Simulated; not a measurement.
# Preparing KSbF6 (P4_2/mcm) as a host crystal, part 2 of 2

Before any defect goes in: KSbF6 (P4_2/mcm) at rest, and how it screens a charge.

Plane-wave PAW DFT, PBEsol; relaxation of the host's cell and atoms (the session's first sound run).

So far: Set-up; Host cell relaxation. The relaxed cell has a = 5.263, c = 9.881 Å (conventional setting).

### Step 3. Dielectric tensors of the host

This step: plane-wave PAW DFPT, PBEsol; dielectric tensors, Born charges and zone-centre modes of the host.

eps/input.yaml reads:

```yaml
crystal:
  lattice:
    - [5.2627605058, 0.0, 0.0]
    - [0.0, 5.2627605058, 0.0]
    - [0.0, 0.0, 9.8813681082]
  atoms:
    - { symbol: K, position: [0.5, 0.5, 0.75] }
    - { symbol: K, position: [0.5, 0.5, 0.25] }
    - { symbol: Sb, position: [0.0, 0.0, 0.0] }
    - { symbol: Sb, position: [0.0, 0.0, 0.5] }
    - { symbol: F, position: [0.8180489322, 0.1819510678, 0.1353980408] }
    - { symbol: F, position: [0.8180489322, 0.8180489322, 0.3646019592] }
    - { symbol: F, position: [0.256637566, 0.743362434, 0.5] }
    - { symbol: F, position: [0.1819510678, 0.1819510678, 0.3646019592] }
    - { symbol: F, position: [0.1819510678, 0.8180489322, 0.8646019592] }
    - { symbol: F, position: [0.8180489322, 0.8180489322, 0.6353980408] }
    - { symbol: F, position: [0.256637566, 0.256637566, 0.0] }
    - { symbol: F, position: [0.743362434, 0.256637566, 0.5] }
    - { symbol: F, position: [0.1819510678, 0.1819510678, 0.6353980408] }
    - { symbol: F, position: [0.1819510678, 0.8180489322, 0.1353980408] }
    - { symbol: F, position: [0.8180489322, 0.1819510678, 0.8646019592] }
    - { symbol: F, position: [0.743362434, 0.743362434, 0.0] }
basis:
  ecutwfc: 420
hamiltonian:
  xc: pbesol
kpoints:
  mp_grid: { grid: [5, 5, 3] }
scf:
  occupations: { method: fixed }
  max_iter: 100
phonons:
  method: dfpt
  dielectric: true
  rigid_motions: translations
```

Launch:

```sh
> dft run input.yaml --threads 4 --pin off --max-ram 6594MiB --backend cpu --events-out ev --progress --plain --runs-dir out
```

Numbers of over 12 decimals in the logs are rounded to 6 here.

What it wrote:

```text
[...]
Crystal: 16 atoms, lattice volume = 273.681 Å³
Basis set: ecut = 420 eV, 5353 PW (Γ), exchange–correlation on 72×72×144 points (8 copies of the dense FFT grid, shifted against one another)
Bands: 82, of which v1, the nominal top of the filled ones, is band 66 counted from 1 (65 counted from 0)
Symmetry: 16 space group operations
k-points: 38 of 75 (irreducible under 1 space group operation, time reversal used)
[...]
SCF iter   1: F=—  HF=-25460.927923 eV  |F-HF|=—  |Δ(HF+E_count)|=         —  Δρ=1.17e-2  dr2=2.36e-1  ethr=1.77e-3  ⟨swp⟩=4.0  Hψ=11982  notcnv=0  defer=532
[...]
SCF iter  10: F=-25460.859031 eV  HF=-25460.859031 eV  |F-HF|=0.00e0  |Δ(HF+E_count)|=  1.64e-10  Δρ=3.85e-8  dr2=3.90e-12  ethr=1.00e-12  ⟨swp⟩=16.4  Hψ=21480  notcnv=0
SCF 1 converged in 10 iterations: F = -25460.859031 eV  dr2 = 3.90e-12
[...]
NSCF: frozen V_eff on 7 k-points
DFPT response loops at Γ: preconditioner auto → none (the input reference at scf.mixing.eps_inf says where Resta's filter doesn't serve); β = 0.50; Broyden in place of MSR1
SCF converged after 10 iterations
Free energy (F): -25460.859031 eV
[...]
Internal energy: -25460.859031 eV  (E = F + TS)
E sigma→0 (E₀):  -25460.859031 eV
Fermi energy:    -0.426527 eV
[...]
--- Band table (eV; the first three rows and the last of 38) ---
[...]
[... further k-points left out ...]
--- Phonons (Γ-DFPT): 8 representative perturbations + reference, on 38 of 75 k-points (Σ response iterations 32) ---
  k mesh reduced under 1 symmetry operation, with k and −k counted as one. Each operation leaves every solved perturbation unchanged. A smaller set is not considered because the run solves the response to a homogeneous field
  ASR residual: 4.558e-5 → 0.000e0 eV/Å²; symmetrization residual: 1.397e-5 eV/Å²
  ASR residual per site (eV/Å²): 4.56e-5 4.56e-5 2.21e-5 2.21e-5 7.18e-6 7.18e-6 2.88e-5 7.18e-6 7.18e-6 7.18e-6 2.88e-5 2.88e-5 7.18e-6 7.18e-6 7.18e-6 2.88e-5
  Γ frequencies (cm⁻¹): -4.93 0.00 0.00 0.00 29.34 29.34 33.11 33.11 48.19 60.28 70.90 81.28 81.28 111.94 116.17 116.17 122.36 122.36 153.21 160.52 168.96 182.30 182.30 182.60 249.06 249.06 250.15 250.15 250.59 254.18 254.18 256.27 259.19 264.21 273.10 292.33 [...]
  ε∞ (high-frequency dielectric tensor):
        1.945370     0.000000     0.000000
        0.000000     1.945370     0.000000
        0.000000     0.000000     1.955247
  softest optical mode at Γ: -4.93 cm⁻¹; the repairs (sum rule, projections) moved no ω² at Γ by more than (3.22 cm⁻¹)²
  Born effective charges Z* (e; rows j = field, columns β = displacement):
    site 0:
         1.28747   -0.00000   -0.00000
        -0.00000    1.28747    0.00000
        -0.00000   -0.00000    1.23918
    site 1:
         1.28747   -0.00000   -0.00000
        -0.00000    1.28747    0.00000
        -0.00000   -0.00000    1.23918
    site 2:
         3.74017   -0.02327   -0.00000
        -0.02327    3.74017    0.00000
        -0.00000   -0.00000    3.89718
    site 3:
         3.74017    0.02327   -0.00000
         0.02327    3.74017    0.00000
        -0.00000   -0.00000    3.89718
    site 4:
        -0.79727    0.21579    0.24946
         0.21579   -0.79727   -0.24946
         0.26167   -0.26167   -0.95820
    site 5:
        -0.79727   -0.21579   -0.24946
        -0.21579   -0.79727   -0.24946
        -0.26167   -0.26167   -0.95820
    site 6:
        -0.91928    0.32134   -0.00000
         0.32134   -0.91928    0.00000
        -0.00000   -0.00000   -0.65179
    site 7:
        -0.79727   -0.21579    0.24946
        -0.21579   -0.79727    0.24946
         0.26167    0.26167   -0.95820
    site 8:
        -0.79727    0.21579    0.24946
         0.21579   -0.79727   -0.24946
         0.26167   -0.26167   -0.95820
    site 9:
        -0.79727   -0.21579    0.24946
        -0.21579   -0.79727    0.24946
         0.26167    0.26167   -0.95820
    site 10:
        -0.91928   -0.32134   -0.00000
        -0.32134   -0.91928    0.00000
        -0.00000   -0.00000   -0.65179
    site 11:
        -0.91928    0.32134   -0.00000
         0.32134   -0.91928    0.00000
        -0.00000   -0.00000   -0.65179
    site 12:
        -0.79727   -0.21579   -0.24946
        -0.21579   -0.79727   -0.24946
        -0.26167   -0.26167   -0.95820
    site 13:
        -0.79727    0.21579   -0.24946
         0.21579   -0.79727    0.24946
        -0.26167    0.26167   -0.95820
    site 14:
        -0.79727    0.21579   -0.24946
         0.21579   -0.79727    0.24946
        -0.26167    0.26167   -0.95820
    site 15:
        -0.91928   -0.32134   -0.00000
        -0.32134   -0.91928    0.00000
        -0.00000   -0.00000   -0.65179
  Z* charge neutrality: 1.831e-4 e pre-enforcement
  k-mesh period / interband length: 26.3 Å / 0.91 Å = 28.90 at k = (0.0000, 0.0000, 0.0000), direct gap 5.147 eV — 14 or more, which is no proof of convergence
  optical modes at Γ without the LO–TO term, one row a degenerate level:
      ω (cm⁻¹)  modes    IR ((D/Å)²/amu)
         -4.93      1             0.0000
         29.34      2             0.6456
         33.11      2             0.0000
         48.19      1             0.0000
         60.28      1             0.0000
         70.90      1             2.9802
         81.28      2             0.0000
        111.94      1             0.0000
        116.17      2             0.0000
        122.36      2             5.7307
        153.21      1             0.0000
        160.52      1             0.0049
        168.96      1             0.0000
        182.30      2             0.1170
        182.60      1             0.0000
        249.06      2             0.0000
        250.15      2             3.8991
        250.59      1             0.0000
        254.18      2             2.5215
        256.27      1             3.9357
        259.19      1             0.0000
        264.21      1             0.0000
        273.10      1             0.0000
        292.33      1             0.0000
        534.21      1             0.0000
        535.68      1             0.0000
        544.84      2             0.0000
        604.15      2             8.7926
        608.85      1             0.0000
        609.50      1             0.0000
        612.66      1            12.9603
        620.47      2            16.4855
        654.53      1             0.0000
  optical modes at Γ + LO–TO along q̂ = [1.0000, 0.0000, 0.0000]:
      ω (cm⁻¹)  modes    IR ((D/Å)²/amu)
         -4.93      1             0.0000
         29.34      1             0.3228
         33.11      2             0.0000
         38.06      1             0.0656
         48.19      1             0.0000
         60.28      1             0.0000
         70.90      1             2.9802
         81.28      2             0.0000
        111.94      1             0.0000
        116.17      2             0.0000
        122.36      1             2.8654
        151.72      1             1.3110
        153.21      1             0.0000
        160.52      1             0.0049
        168.96      1             0.0000
        182.30      1             0.0585
        182.60      1             0.0000
        183.00      1             0.0684
        249.06      2             0.0000
        250.15      1             1.9495
        250.59      1             0.0000
        252.46      1             0.0200
        254.18      1             1.2608
        256.27      1             3.9357
        259.19      1             0.0000
        264.21      1             0.0000
        273.10      1             0.0000
        277.20      1             3.2830
        292.33      1             0.0000
        534.21      1             0.0000
        535.68      1             0.0000
        544.84      2             0.0000
        604.15      1             4.3963
        608.69      1             0.3374
        608.85      1             0.0000
        609.50      1             0.0000
        612.66      1            12.9603
        620.47      1             8.2428
        654.53      1             0.0000
        658.55      1            14.0105
  optical modes at Γ + LO–TO along q̂ = [0.0000, 1.0000, 0.0000]:
      ω (cm⁻¹)  modes    IR ((D/Å)²/amu)
         -4.93      1             0.0000
         29.34      1             0.3228
         33.11      2             0.0000
         38.06      1             0.0656
         48.19      1             0.0000
         60.28      1             0.0000
         70.90      1             2.9802
         81.28      2             0.0000
        111.94      1             0.0000
        116.17      2             0.0000
        122.36      1             2.8654
        151.72      1             1.3110
        153.21      1             0.0000
        160.52      1             0.0049
        168.96      1             0.0000
        182.30      1             0.0585
        182.60      1             0.0000
        183.00      1             0.0684
        249.06      2             0.0000
        250.15      1             1.9495
        250.59      1             0.0000
        252.46      1             0.0200
        254.18      1             1.2608
        256.27      1             3.9357
        259.19      1             0.0000
        264.21      1             0.0000
        273.10      1             0.0000
        277.20      1             3.2830
        292.33      1             0.0000
        534.21      1             0.0000
        535.68      1             0.0000
        544.84      2             0.0000
        604.15      1             4.3963
        608.69      1             0.3374
        608.85      1             0.0000
        609.50      1             0.0000
        612.66      1            12.9603
        620.47      1             8.2428
        654.53      1             0.0000
        658.55      1            14.0105
  optical modes at Γ + LO–TO along q̂ = [0.0000, 0.0000, 1.0000]:
      ω (cm⁻¹)  modes    IR ((D/Å)²/amu)
         -4.93      1             0.0000
         29.34      2             0.6456
         33.11      2             0.0000
         48.19      1             0.0000
         60.28      1             0.0000
         81.28      2             0.0000
        111.94      1             0.0000
        115.14      1             1.3812
        116.17      2             0.0000
        122.36      2             5.7307
        153.21      1             0.0000
        160.58      1             0.0053
        168.96      1             0.0000
        182.30      2             0.1170
        182.60      1             0.0000
        249.06      2             0.0000
        250.15      2             3.8991
        250.59      1             0.0000
        254.18      2             2.5215
        259.19      1             0.0000
        264.21      1             0.0000
        273.10      1             0.0000
        284.72      1             3.6443
        292.33      1             0.0000
        534.21      1             0.0000
        535.68      1             0.0000
        544.84      2             0.0000
        604.15      2             8.7926
        608.85      1             0.0000
        609.50      1             0.0000
        620.47      2            16.4855
        654.53      1             0.0000
        656.47      1            14.8505
```

Elapsed: 6.2 min, on 4 threads of Arm Neoverse V2, shared host; peak memory 3.5 GiB; 24 min of CPU time.

### Step 4. Outcome

| Property | Result |
| --- | --- |
| primitive cell vectors, lengths | 5.263, 5.263, 9.881 Å |

The cell grew by 4.7 % in volume. From the first step to the last the energy fell by 0.047 eV, across changes of basis, and the largest move was 0.020 Å (F16 and 3 other atoms alike). The k-mesh can miss the band edges, so this gap is an upper bound at this level. All at zero temperature.

[Logs are printed without paths, hosts, clocks, repeated set-up lines and the standing remarks that a program may print on its own settings, such as how far it seeks lower states.]

[Hosts, paths, dates, database ids (printed as entryN), source tags and the programs' standing remarks are cut or masked in the printed files.]

[Runs of the host that timed out are not shown.]

[For some hosts the program warned that the k-mesh of the response run may be too coarse for force constants and the static dielectric constant; such warnings are not always shown.]
